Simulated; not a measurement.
## Screening in Cs2AgBiF6 (Fm-3m)

Aim: the electronic dielectric constant of Cs2AgBiF6 (Fm-3m) by perturbation theory, a sum over states and the RPA step of G0W0.

Calculated with an electronic-structure code; linear response on PBE, plane waves, PAW.

In doubt: one-shot GW on d or f shells is unsure (step 4), so the values of those runs are not to be relied on.

### 1. Starting point

The structure is cubic, space group Fm-3m (No. 225). The conventional cell has a = 9.348 Å, b = 9.348 Å, c = 9.348 Å, α = 90.00°, β = 90.00°, γ = 90.00°. Nearest to Cs lie 12 F at 3.31 Å. Nearest to Ag lie 6 F at 2.42 Å. Nearest to Bi lie 6 F at 2.26 Å. Nearest to F lie 1 Bi at 2.26 Å and 1 Ag at 2.42 Å and 4 Cs at 3.31 Å. Farther neighbours and most contacts between anions are not listed.

The cell and positions are those that the Materials Project relaxed with its own functionals (PBE, PBE+U or r2SCAN), kept fixed. Spin-orbit coupling is left out unless a step names it.

### 2. Response to a homogeneous field

The response to a uniform field gives ε∞, a yardstick for the screening that GW builds on its mesh.

This step: dielectric response by perturbation theory, PBE, plane waves, PAW; PAW set soft_1.

Input file input.yaml:

```yaml
crystal:
  lattice:
    - [0.0, 4.6740694725, 4.6740694725]
    - [4.6740694725, 0.0, 4.6740694725]
    - [4.6740694725, 4.6740694725, 0.0]
  atoms:
    - { symbol: Cs, position: [0.75, 0.75, 0.75] }
    - { symbol: Cs, position: [0.25, 0.25, 0.25] }
    - { symbol: Ag, position: [0.5, 0.5, 0.5] }
    - { symbol: Bi, position: [0.0, 0.0, 0.0] }
    - { symbol: F, position: [0.75872864, 0.24127136, 0.24127136] }
    - { symbol: F, position: [0.24127136, 0.24127136, 0.75872864] }
    - { symbol: F, position: [0.24127136, 0.75872864, 0.75872864] }
    - { symbol: F, position: [0.24127136, 0.75872864, 0.24127136] }
    - { symbol: F, position: [0.75872864, 0.24127136, 0.75872864] }
    - { symbol: F, position: [0.75872864, 0.75872864, 0.24127136] }
kpoints:
  mp_grid: { grid: [4, 4, 4] }
hamiltonian:
  xc: pbe
  pseudopotentials: { kind: paw, paw: { folder: soft_1 } }
scf:
  occupations: { method: fixed }
dielectric: {}
```

Launch:

```sh
$ dft run input.yaml --threads 2 --pin off --max-ram 92160MiB --backend cuda --events-out ev --progress --plain --runs-dir out --devices 1 --max-vram 13GiB
```

Numbers of over 12 decimals in the logs are rounded to 6 here.

The program printed:

```text
GPUs: using 1 of 1 available (devices: 1).
Engine: dft, x86_64-unknown-linux-gnu
Pseudopotentials: kind: paw
Pseudopotential: Cs, paw, valence charge 9, recommended cutoff 420 eV (normal), soft_1/Cs.paw
Pseudopotential: Ag, paw, valence charge 19, recommended cutoff 420 eV (normal), soft_1/Ag.paw
Pseudopotential: Bi, paw, valence charge 15, recommended cutoff 420 eV (normal), soft_1/Bi.paw
Pseudopotential: F, paw, valence charge 7, recommended cutoff 420 eV (normal), soft_1/F.paw
Functional definition: PBE
  parameter kappa = 0.804
  parameter beta = 0.066725
  exchange = pbe_x(kappa = kappa, mu = beta*pi^2/3)
  correlation = pbe_c(beta = beta)
device memory: the entry about to start is reckoned to put 2.9 GiB on a device that reports 46.1 GiB free (of which the cap on the GPU budget leaves the run 13.0 GiB)
GPU FFT provider: cuFFT
GPU libraries: cuBLAS 13.8.2, cuFFT 12.4.0, cuSOLVER 12.3.4
Crystal: 10 atoms, lattice volume = 204.228 Å³
Basis set: ecut = 420 eV, 4015 PW (Γ), exchange–correlation on 90×90×90 points (8 copies of the dense FFT grid, shifted against one another)
Bands: 57, of which v1, the nominal top of the filled ones, is band 47 counted from 1 (46 counted from 0)
Symmetry: 48 space group operations
k-points: 13 of 64 (irreducible under 8 space group operations, time reversal used)
Non-local potential: Cs, projectors of the file, l = 0: 3, l = 1: 2, l = 2: 2, l = 3: 2
Non-local potential: Ag, projectors of the file, l = 0: 3, l = 1: 2, l = 2: 2, l = 3: 1
Non-local potential: Bi, projectors of the file, l = 0: 2, l = 1: 2, l = 2: 2, l = 3: 1
Non-local potential: F, projectors of the file, l = 0: 2, l = 1: 2, l = 2: 1
PAW form: soft (Blöchl's): semilocal exchange-correlation on the pseudo side does not see the compensation charge
PAW one-centre angular grid: Cs, 194 points (default); XC on 64 Gauss nodes
PAW one-centre angular grid: Ag, 590 points (default); XC on 64 Gauss nodes
PAW one-centre angular grid: Bi, 590 points (default); XC on 64 Gauss nodes
PAW one-centre angular grid: F, 110 points (default); XC on 64 Gauss nodes
Initial density: superposition of atomic densities (chi_scale 0.1, normalization cell, long waves kept (reshape's long-wave potential 0.01 eV rms))
Initial wavefunctions: pseudopotential atomic-orbital guess
GPU buffer pool allocated for 91125 grid points (all kernels)
GPU transforms: local potential and band sums: pruned to the plane-wave sphere, on 45×45×45
Functional: x = pbe(κ = 0.804, μ = 0.219515), c = pbe(β = 0.066725)
SCF iter   1: F=—  HF=-36200.991539 eV  |F-HF|=—  |Δ(HF+E_count)|=         —  Δρ=1.60e-1  dr2=4.74e1  ethr=3.10e-3  ⟨swp⟩=5.2  Hψ=2433  notcnv=0  defer=84
preconditioner: auto → Resta (q_TF=auto, 2.397 Å⁻¹)  ε∞=4.2  [insulator: Δε(μ)=1.100 eV  Ē_g=12.247 eV  n_scr=58 (ndim 8)  ℏωp=22.0 eV  f_vac=0.019  ε∞_Penn≈4.2]
SCF iter   2: F=—  HF=-36189.502773 eV  |F-HF|=—  |Δ(HF+E_count)|=    1.15e1  Δρ=6.26e-2  dr2=5.29e0  ethr=3.10e-3  ⟨swp⟩=4.0  Hψ=1894  notcnv=0  defer=90
SCF iter   3: F=—  HF=-36188.397615 eV  |F-HF|=—  |Δ(HF+E_count)|=    1.11e0  Δρ=1.77e-2  dr2=1.12e0  ethr=3.10e-3  ⟨swp⟩=2.0  Hψ=1427  notcnv=0  defer=75
SCF iter   4: F=—  HF=-36188.100535 eV  |F-HF|=—  |Δ(HF+E_count)|=   2.97e-1  Δρ=4.82e-3  dr2=1.02e-1  ethr=1.19e-3  ⟨swp⟩=2.7  Hψ=1294  notcnv=0  defer=98
SCF iter   5: F=—  HF=-36188.080572 eV  |F-HF|=—  |Δ(HF+E_count)|=   2.00e-2  Δρ=2.12e-3  dr2=1.13e-2  ethr=1.09e-4  ⟨swp⟩=3.1  Hψ=1229  notcnv=0  defer=97
SCF iter   6: F=—  HF=-36188.082756 eV  |F-HF|=—  |Δ(HF+E_count)|=   2.18e-3  Δρ=1.02e-3  dr2=1.56e-3  ethr=1.21e-5  ⟨swp⟩=3.0  Hψ=1459  notcnv=0  defer=97
SCF iter   7: F=—  HF=-36188.082768 eV  |F-HF|=—  |Δ(HF+E_count)|=   1.22e-5  Δρ=1.41e-4  dr2=3.83e-5  ethr=1.66e-6  ⟨swp⟩=2.0  Hψ=1305  notcnv=0  defer=97
SCF iter   8: F=—  HF=-36188.082558 eV  |F-HF|=—  |Δ(HF+E_count)|=   2.10e-4  Δρ=3.40e-5  dr2=3.08e-6  ethr=4.07e-8  ⟨swp⟩=2.0  Hψ=1285  notcnv=0  defer=88
SCF iter   9: F=—  HF=-36188.083477 eV  |F-HF|=—  |Δ(HF+E_count)|=   9.20e-4  Δρ=7.75e-6  dr2=1.51e-7  ethr=3.28e-9  ⟨swp⟩=2.0  Hψ=1308  notcnv=0  defer=74
SCF iter  10: F=—  HF=-36188.083477 eV  |F-HF|=—  |Δ(HF+E_count)|=   1.30e-7  Δρ=2.00e-6  dr2=1.14e-8  ethr=1.61e-10  ⟨swp⟩=2.0  Hψ=1233  notcnv=0  defer=74
SCF iter  11: F=—  HF=-36188.083477 eV  |F-HF|=—  |Δ(HF+E_count)|=   2.09e-8  Δρ=1.49e-6  dr2=2.61e-9  ethr=1.21e-11  ⟨swp⟩=2.0  Hψ=1180  notcnv=0  defer=74
SCF iter  12: F=—  HF=-36188.083477 eV  |F-HF|=—  |Δ(HF+E_count)|=  1.46e-10  Δρ=2.69e-7  dr2=1.29e-10  ethr=2.77e-12  ⟨swp⟩=2.0  Hψ=1159  notcnv=0  defer=74
SCF iter  13: F=-36188.083477 eV  HF=-36188.083477 eV  |F-HF|=1.46e-11  |Δ(HF+E_count)|=  2.33e-10  Δρ=4.59e-8  dr2=5.00e-12  ethr=1.00e-12  ⟨swp⟩=11.2  Hψ=2950  notcnv=0
SCF 1 converged in 13 iterations: F = -36188.083477 eV  dr2 = 5.00e-12
  greatest PAW one-centre occupation: 1.001 electrons in one spin orbital (limit 2), on the Ag atom at site 2 (counted from 0), in its partial waves of l = 0
the response reads at least the filled bands of the reference SCF and the lowest empty band at each k-point, and that SCF's band table does not vouch for those bands. The notice of the band table in this run's record says why
device memory: the entry about to start is reckoned to put 1.2 GiB on a device that reports 49.4 GiB free (of which the cap on the GPU budget leaves the run 13.0 GiB)
NSCF: frozen V_eff on 1 k-points
device memory: the entry about to start is reckoned to put 0.1 GiB (of the 0.1 GiB reckoned in all, the device holds 0.1 GiB already) on a device that reports 49.4 GiB free (of which the cap on the GPU budget leaves the run 13.0 GiB)
device memory: the entry about to start is reckoned to put 1.8 GiB (of the 1.8 GiB reckoned in all, the device holds 0.1 GiB already) on a device that reports 49.4 GiB free (of which the cap on the GPU budget leaves the run 12.9 GiB)
DFPT response loops at Γ: preconditioner auto → Resta (q_TF=auto, 2.397 Å⁻¹)  ε∞=4.7 (no band partly filled); β = 1.00, the filter's whole step (`scf.mixing.beta` (0.50) is not read by the response loops at its default; to damp them type it under 1.00, their step now; it binds the ground state too); Broyden in place of MSR1
SCF converged after 13 iterations
Free energy (F): -36188.083477 eV
Harris-Foulkes:  -36188.083477 eV  (|F-HF|=1.46e-11)
Internal energy: -36188.083477 eV  (E = F + TS)
E sigma→0 (E₀):  -36188.083477 eV
Fermi energy:    6.038876 eV
--- Per-component energies (eV) ---
  E_band       = -769.746977
  E_kinetic    = 2195.268521
  E_local      = -9608.451607  (includes V_loc(G=0)·N_el)
  E_nonlocal   = 1013.032684
  E_hartree    = 4038.257492
  E_xc         = -1135.227805
  E_vxc        = -1203.672055  (∫ρ·V_xc dr)
  E_paw        = -25966.932667  (= ΣΔE_a)
  E_vpaw       = -1242.444197  (= ΣTr[D̂ρ^β])
  E_aug_tail   = 0.004665  (compensation charges beyond the density's cutoff)
  E_ewald      = -6724.034761
  E_smearing   = -0.000000  (= −TS)
  E_closure    = -0.000000  (closes the sum)
  Σ components = -36188.083477   (vs F -36188.083477, Δ=0.00e0)
--- Band table (eV; the first three rows and the last of 13) ---
  k-point 0: bands = [... 43 lower, 4.5939, 4.5939, 5.4466, 5.4466, 9.4980, 9.4980, 9.4980, 9.8362, ... 6 higher]
  k-point 1: bands = [... 43 lower, 4.6071, 4.6071, 5.2928, 5.2928, 8.9659, 9.9148, 9.9148, 10.9494, ... 6 higher]
  k-point 2: bands = [... 43 lower, 4.6158, 4.6158, 5.1511, 5.1511, 8.7369, 10.4005, 10.4005, 11.7940, ... 6 higher]
  k-point 12: bands = [... 43 lower, 4.6228, 4.6599, 5.2412, 5.9385, 9.7010, 10.1401, 10.1401, 10.9003, ... 6 higher]
--- Dielectric response (ions clamped): 1 representative field direction + reference, on 13 of 64 k-points (Σ response iterations 10) ---
  k mesh reduced under 8 symmetry operations, with k and −k counted as one. Each operation leaves every solved perturbation unchanged. A smaller set is not considered because the run solves the response to a homogeneous field
  ε∞ (high-frequency dielectric tensor):
        2.934560    -0.000000    -0.000000
        0.000000     2.934560     0.000000
        0.000000     0.000000     2.934560
  Born effective charges Z* (e; rows j = field, columns β = displacement):
    site 0:
         1.34054   -0.00000   -0.00000
         0.00000    1.34054   -0.00000
        -0.00000   -0.00000    1.34054
    site 1:
         1.34054   -0.00000   -0.00000
         0.00000    1.34054   -0.00000
        -0.00000   -0.00000    1.34054
    site 2:
         1.52938   -0.00000   -0.00000
         0.00000    1.52938   -0.00000
        -0.00000   -0.00000    1.52938
    site 3:
         3.97250   -0.00000   -0.00000
         0.00000    3.97250   -0.00000
        -0.00000   -0.00000    3.97250
    site 4:
        -2.46807    0.00000   -0.00000
        -0.00000   -0.81171   -0.00000
         0.00000   -0.00000   -0.81171
    site 5:
        -0.81171   -0.00000   -0.00000
         0.00000   -0.81171    0.00000
        -0.00000   -0.00000   -2.46807
    site 6:
        -2.46807   -0.00000   -0.00000
         0.00000   -0.81171   -0.00000
         0.00000   -0.00000   -0.81171
    site 7:
        -0.81171   -0.00000   -0.00000
        -0.00000   -2.46807   -0.00000
        -0.00000   -0.00000   -0.81171
    site 8:
        -0.81171    0.00000   -0.00000
         0.00000   -2.46807   -0.00000
        -0.00000    0.00000   -0.81171
    site 9:
        -0.81171   -0.00000    0.00000
         0.00000   -0.81171    0.00000
         0.00000   -0.00000   -2.46807
  Z* charge neutrality: 2.241e-6 e pre-enforcement
  k-mesh period / interband length: 26.4 Å / 1.26 Å = 21.04 at k = (0.0000, -0.5000, -0.5000), direct gap 3.856 eV — 14 or more, which is no proof of convergence
```

Wall time 17 s (1 × NVIDIA H100 80GB HBM3 (shared by 6 runs) with 2 threads of AMD EPYC 7R13 (Zen 3), shared host); peak memory 1.5 GiB; 22 s of CPU time.

One over ε∞ averages 0.34, above the quarter of exact exchange in PBE0, which should therefore fall short.

High-frequency dielectric tensor:

```
2.93 0.00 0.00
0.00 2.93 0.00
0.00 0.00 2.93
```

Born effective charge (e), principal values of the symmetric part by kind of site:

| atom | atoms with these values | low | middle | high | mean |
| --- | --- | --- | --- | --- | --- |
| Cs1 | 2 | 1.34 | 1.34 | 1.34 | 1.34 |
| Ag3 | 1 | 1.53 | 1.53 | 1.53 | 1.53 |
| Bi4 | 1 | 3.97 | 3.97 | 3.97 | 3.97 |
| F5 | 6 | -2.47 | -0.81 | -0.81 | -1.36 |

In full for F5:

```
-2.47  0.00  0.00
 0.00 -0.81  0.00
 0.00  0.00 -0.81
```

### 3. Independent-particle spectrum

The independent-particle spectrum shows where the oscillator strength lies, before excitons and local fields.

This step: independent-particle optics on PBE, plane waves, PAW; PAW set soft_1.

Changes to input.yaml since step 2:

```diff
@@ -23,2 +23,4 @@
   occupations: { method: fixed }
-dielectric: {}
+  n_extra_bands: 139
+output:
+  optics: { e_range: [0, 25], de: 0.1, sigma: 0.2 }
```

The program printed:

```text
[...]
GPUs: using 1 of 1 available (devices: 1).
[...]
GPU FFT provider: cuFFT
GPU libraries: cuBLAS 13.8.2, cuFFT 12.4.0, cuSOLVER 12.3.4
Crystal: 10 atoms, lattice volume = 204.228 Å³
Basis set: ecut = 420 eV, 4015 PW (Γ)
Bands: 186, of which v1, the nominal top of the filled ones, is band 47 counted from 1 (46 counted from 0)
Symmetry: 48 space group operations
[...]
k-points: 8 of 64
[...]
GPU buffer pool allocated for 91125 grid points (all kernels)
[...]
SCF iter   1: F=—  HF=-36200.995904 eV  |F-HF|=—  |Δ(HF+E_count)|=         —  Δρ=1.60e-1  dr2=4.78e1  ethr=3.10e-3  ⟨swp⟩=4.1  Hψ=5086  notcnv=0  defer=1080
[...]
SCF iter  12: F=-36188.083563 eV  HF=-36188.083563 eV  |F-HF|=1.46e-11  |Δ(HF+E_count)|=  1.46e-11  Δρ=4.11e-8  dr2=2.63e-12  ethr=1.00e-12  ⟨swp⟩=15.5  Hψ=14596  notcnv=0
SCF 1 converged in 12 iterations: F = -36188.083563 eV  dr2 = 2.63e-12
[...]
Optics k sum: 0 of 8 k-points
Optics k sum: 1 of 8 k-points
[...]
Optics k sum: 8 of 8 k-points
[...]
SCF converged after 12 iterations
Free energy (F): -36188.083563 eV
[...]
Internal energy: -36188.083563 eV  (E = F + TS)
E sigma→0 (E₀):  -36188.083563 eV
Fermi energy:    6.038921 eV
[...]
--- Band table (eV; the first three rows and the last of 8) ---
  k-point 0: bands = [... 43 lower, 4.5939, 4.5939, 5.4466, 5.4466, 9.4980, 9.4980, 9.4980, 9.8362, ... 135 higher]
  k-point 1: bands = [... 43 lower, 4.6071, 4.6071, 5.2929, 5.2929, 8.9659, 9.9147, 9.9147, 10.9494, ... 135 higher]
  k-point 2: bands = [... 43 lower, 4.6158, 4.6158, 5.1512, 5.1512, 8.7369, 10.4005, 10.4005, 11.7940, ... 135 higher]
  k-point 7: bands = [... 43 lower, 4.6228, 4.6600, 5.2412, 5.9386, 9.7010, 10.1401, 10.1401, 10.9003, ... 135 higher]
```

The job ended after 24 s (1 × NVIDIA H100 80GB HBM3 (shared by 6 runs) with 2 threads; peak memory 1.9 GiB).

Numbers from this step:

```
ε∞ without local fields (xx, yy, zz)                                   : 3.223, 3.223, 3.223
electrons in the f-sum (xx, yy, zz)                                    : 65.08, 65.08, 65.08
bands in the explicit sum (the static value is completed to all bands) : 186
```

The sum gives ε∞ = 3.22 without local fields.

The ε₂, xx=yy=zz has structure finer than the step of the table below, so its rows give means over 1 eV, whole bins alone (the curve runs from 0 to 25 eV). Peaks (eV: height): 3.6: 2.12, 4.5: 2.89, 7.5: 1.83, 8.5: 2.62, 11.7: 2.61, 13.6: 2.93, 15.1: 3.81.

Independent particles, no local fields, Gaussian width 0.2 eV. Table of ε₂, xx=yy=zz by photon energy; means over each step:

photon energy (eV), ε₂, xx=yy=zz and a bar:
```
        2       0.00 
        3       0.26 ##
        4       1.72 ###############
        5       1.89 ################
        6       1.08 #########
        7       1.50 #############
        8       1.71 ###############
        9       1.45 #############
       10       1.37 ############
       11       1.99 #################
       12       2.17 ###################
       13       2.19 ###################
       14       2.84 #########################
       15       3.46 ##############################
       16       2.17 ###################
       17       1.13 ##########
       18       0.79 #######
       19       0.52 #####
       20       0.87 ########
       21       0.72 ######
       22       0.62 #####
       23       0.38 ###
       24       0.42 ####
```

The loss function, xx=yy=zz has structure finer than the step of the table below, so its rows give means over 1 eV, whole bins alone (the curve runs from 0 to 25 eV). Peaks (eV: height): 18.4: 2.11, 22.3: 1.35.

Independent particles, no local fields, Gaussian width 0.2 eV. Table of loss function, xx=yy=zz by photon energy; means over each step:

| photon energy (eV) | loss function, xx=yy=zz |
| --- | --- |
| 2 | 0 |
| 3 | 0.00984 |
| 4 | 0.0899 |
| 5 | 0.211 |
| 6 | 0.108 |
| 7 | 0.155 |
| 8 | 0.173 |
| 9 | 0.247 |
| 10 | 0.153 |
| 11 | 0.189 |
| 12 | 0.272 |
| 13 | 0.220 |
| 14 | 0.254 |
| 15 | 0.273 |
| 16 | 0.422 |
| 17 | 0.845 |
| 18 | 1.34 |
| 19 | 1.17 |
| 20 | 0.789 |
| 21 | 1.08 |
| 22 | 1.17 |
| 23 | 0.971 |
| 24 | 0.701 |

### 4. RPA screening from the G0W0 run

G0W0 replaces the xc potential by the self-energy, built once from these orbitals. Only a window of levels is corrected, while the sums run over the empty bands that the input names. This step takes PAW set soft_1 files.

This step: G0W0 on PBE, plane waves, PAW; PAW set soft_1.

Changes to input.yaml since step 3:

```diff
@@ -23,4 +23,7 @@
   occupations: { method: fixed }
-  n_extra_bands: 139
-output:
-  optics: { e_range: [0, 25], de: 0.1, sigma: 0.2 }
+gw:
+  n_empty_bands: 1027
+  ecut_chi: 170.0
+  qp_bands: [v3, c3]
+  qp_kpoints: band_edges
+  screening: { model: contour_deformation }
```

The program printed:

```text
GPUs: using 1 of 1 available (devices: 1).
[...]
GPU FFT provider: cuFFT
GPU libraries: cuBLAS 13.8.2, cuFFT 12.4.0, cuSOLVER 12.3.4
Crystal: 10 atoms, lattice volume = 204.228 Å³
Basis set: ecut = 420 eV, 4015 PW (Γ)
Bands: 57, of which v1, the nominal top of the filled ones, is band 47 counted from 1 (46 counted from 0)
Symmetry: 48 space group operations
[...]
k-points: 8 of 64
[...]
1    46      5.2929   -35.3976     5.1215   -28.8040  0.7418     3.7512     3.8208  root
[...]
7    47      5.9386   -34.2551     4.4455   -28.5233  0.7583     4.6167     4.6523  root
     7    48      9.7010   -10.0802    -3.8052   -14.8124  0.8128    10.6416    10.6280  root
     7    49     10.1401   -11.4103    -3.2335   -15.6569  0.8134    11.1697    11.1532  root
     7    50     10.1401   -11.4103    -3.2335   -15.6569  0.8134    11.1697    11.1532  root
[key lines of the parts left out:]
SCF converged after 10 iterations
Free energy (F): -36188.083563 eV
Fermi energy:    6.038955 eV
```

Wall time 77 s (1 × NVIDIA H100 80GB HBM3 (shared by 6 runs) with 2 threads); peak memory 3.5 GiB.

This step gave:

| Quantity | Value |
| --- | --- |
| bands summed | 1074 |
| RPA ε∞ on this mesh (eigenvalues) | 2.814, 2.814, 2.814 |
| plane waves in the screening matrix | 965 |
| G0W0 gap on the mesh | 4.783 eV |
| k of the valence top | 0, -0.5, -0.5 |
| k of the conduction bottom | 0, 0, -0.5 |
| starting gap on the mesh | 2.698 eV |
| least direct G0W0 gap on the computed points | 5.721 eV |

The gap on the mesh goes from 2.70 eV to 4.78 eV, a correction of +2.08 eV. Between the two edge states, bare exchange in place of the xc potential would open the gap by 10.05 eV, and correlation takes back 7.97 eV.

Mean over the mesh in bins of 0.25 1/Å. Static inverse dielectric function, diagonal against length of q+G:

| length of q+G (Å⁻¹) | static inverse dielectric function, diagonal |
| --- | --- |
| 0.31 | 0.379 |
| 0.54 | 0.416 |
| 0.79 | 0.469 |
| 1.04 | 0.518 |
| 1.25 | 0.562 |
| 1.49 | 0.610 |
| 1.76 | 0.661 |
| 2.00 | 0.705 |
| 2.24 | 0.747 |
| 2.50 | 0.786 |
| 2.75 | 0.818 |
| 3.00 | 0.845 |
| 3.25 | 0.867 |
| 3.50 | 0.886 |
| 3.75 | 0.902 |
| 4.00 | 0.916 |
| 4.25 | 0.927 |
| 4.51 | 0.937 |
| 4.76 | 0.946 |
| 5.00 | 0.954 |
| 5.25 | 0.960 |
| 5.50 | 0.966 |
| 5.75 | 0.971 |
| 6.00 | 0.976 |
| 6.25 | 0.979 |
| 6.50 | 0.983 |
| 6.65 | 0.985 |

### 5. The values together

Times are wall times on 1 × NVIDIA H100 80GB HBM3 (shared by 6 runs) with 2 threads of AMD EPYC 7R13 (Zen 3), shared host, good to a factor of about two.

| method | mesh | ε∞, low | middle | high | mean | time |
| --- | --- | --- | --- | --- | --- | --- |
| perturbation theory (local fields and xc kernel) | 4×4×4 | 2.93 | 2.93 | 2.93 | 2.93 | 17 s |
| sum over states (no local fields) | 4×4×4 | 3.22 | 3.22 | 3.22 | 3.22 | 24 s |
| RPA with local fields, on the GW mesh | 4×4×4 | 2.81 | 2.81 | 2.81 | 2.81 | 77 s |

### 6. Summary of results

```json
{
 "perturbation theory (local fields and xc kernel)": "2.93, 2.93, 2.93",
 "sum over states (no local fields)": "3.22, 3.22, 3.22",
 "RPA with local fields, on the GW mesh": "2.81, 2.81, 2.81"
}
```

What this shows: Mean Born effective charge: Cs1 1.34, Ag3 1.53, Bi4 3.97, F5 -1.36 e. The most distinct maxima of the ε₂, xx=yy=zz lie at 4.5, 8.5, 11.7, 13.6 and 15.1 eV, the highest at 15.1 eV. Distinct peaks of the loss function, xx=yy=zz stand at 18.4 and 22.3 eV; the one at 18.4 eV is strongest. The sum without local fields gives 3.22 in the mean against 2.93 by perturbation theory; local fields lower ε∞ and the xc kernel gives part of it back, though the sum also carries the error of its own mesh. The RPA values on the 4×4×4 mesh average 0.96 times those of perturbation theory (means 2.81 and 2.93). Without the xc kernel RPA should lie a little lower, as the mean does. Ions are clamped, so the lattice part of the static constant is not in these numbers.

[Paths, hosts, dates, memory and timing lines, banners, echoed tables and standing remarks are left out of the program output.]

[Logs are printed without paths, hosts, clocks, repeated set-up lines and the standing remarks that a program may print on its own settings, such as how far it seeks lower states.]

[Runs of the session that timed out or met a known fault of the program may be left out.]

[Cells called generated may have been cut or substituted from an entry of the Crystallography Open Database or the Materials Project.]

[Hosts, paths, dates, database ids (printed as entryN), source tags and the programs' standing remarks are cut or masked in the printed files.]
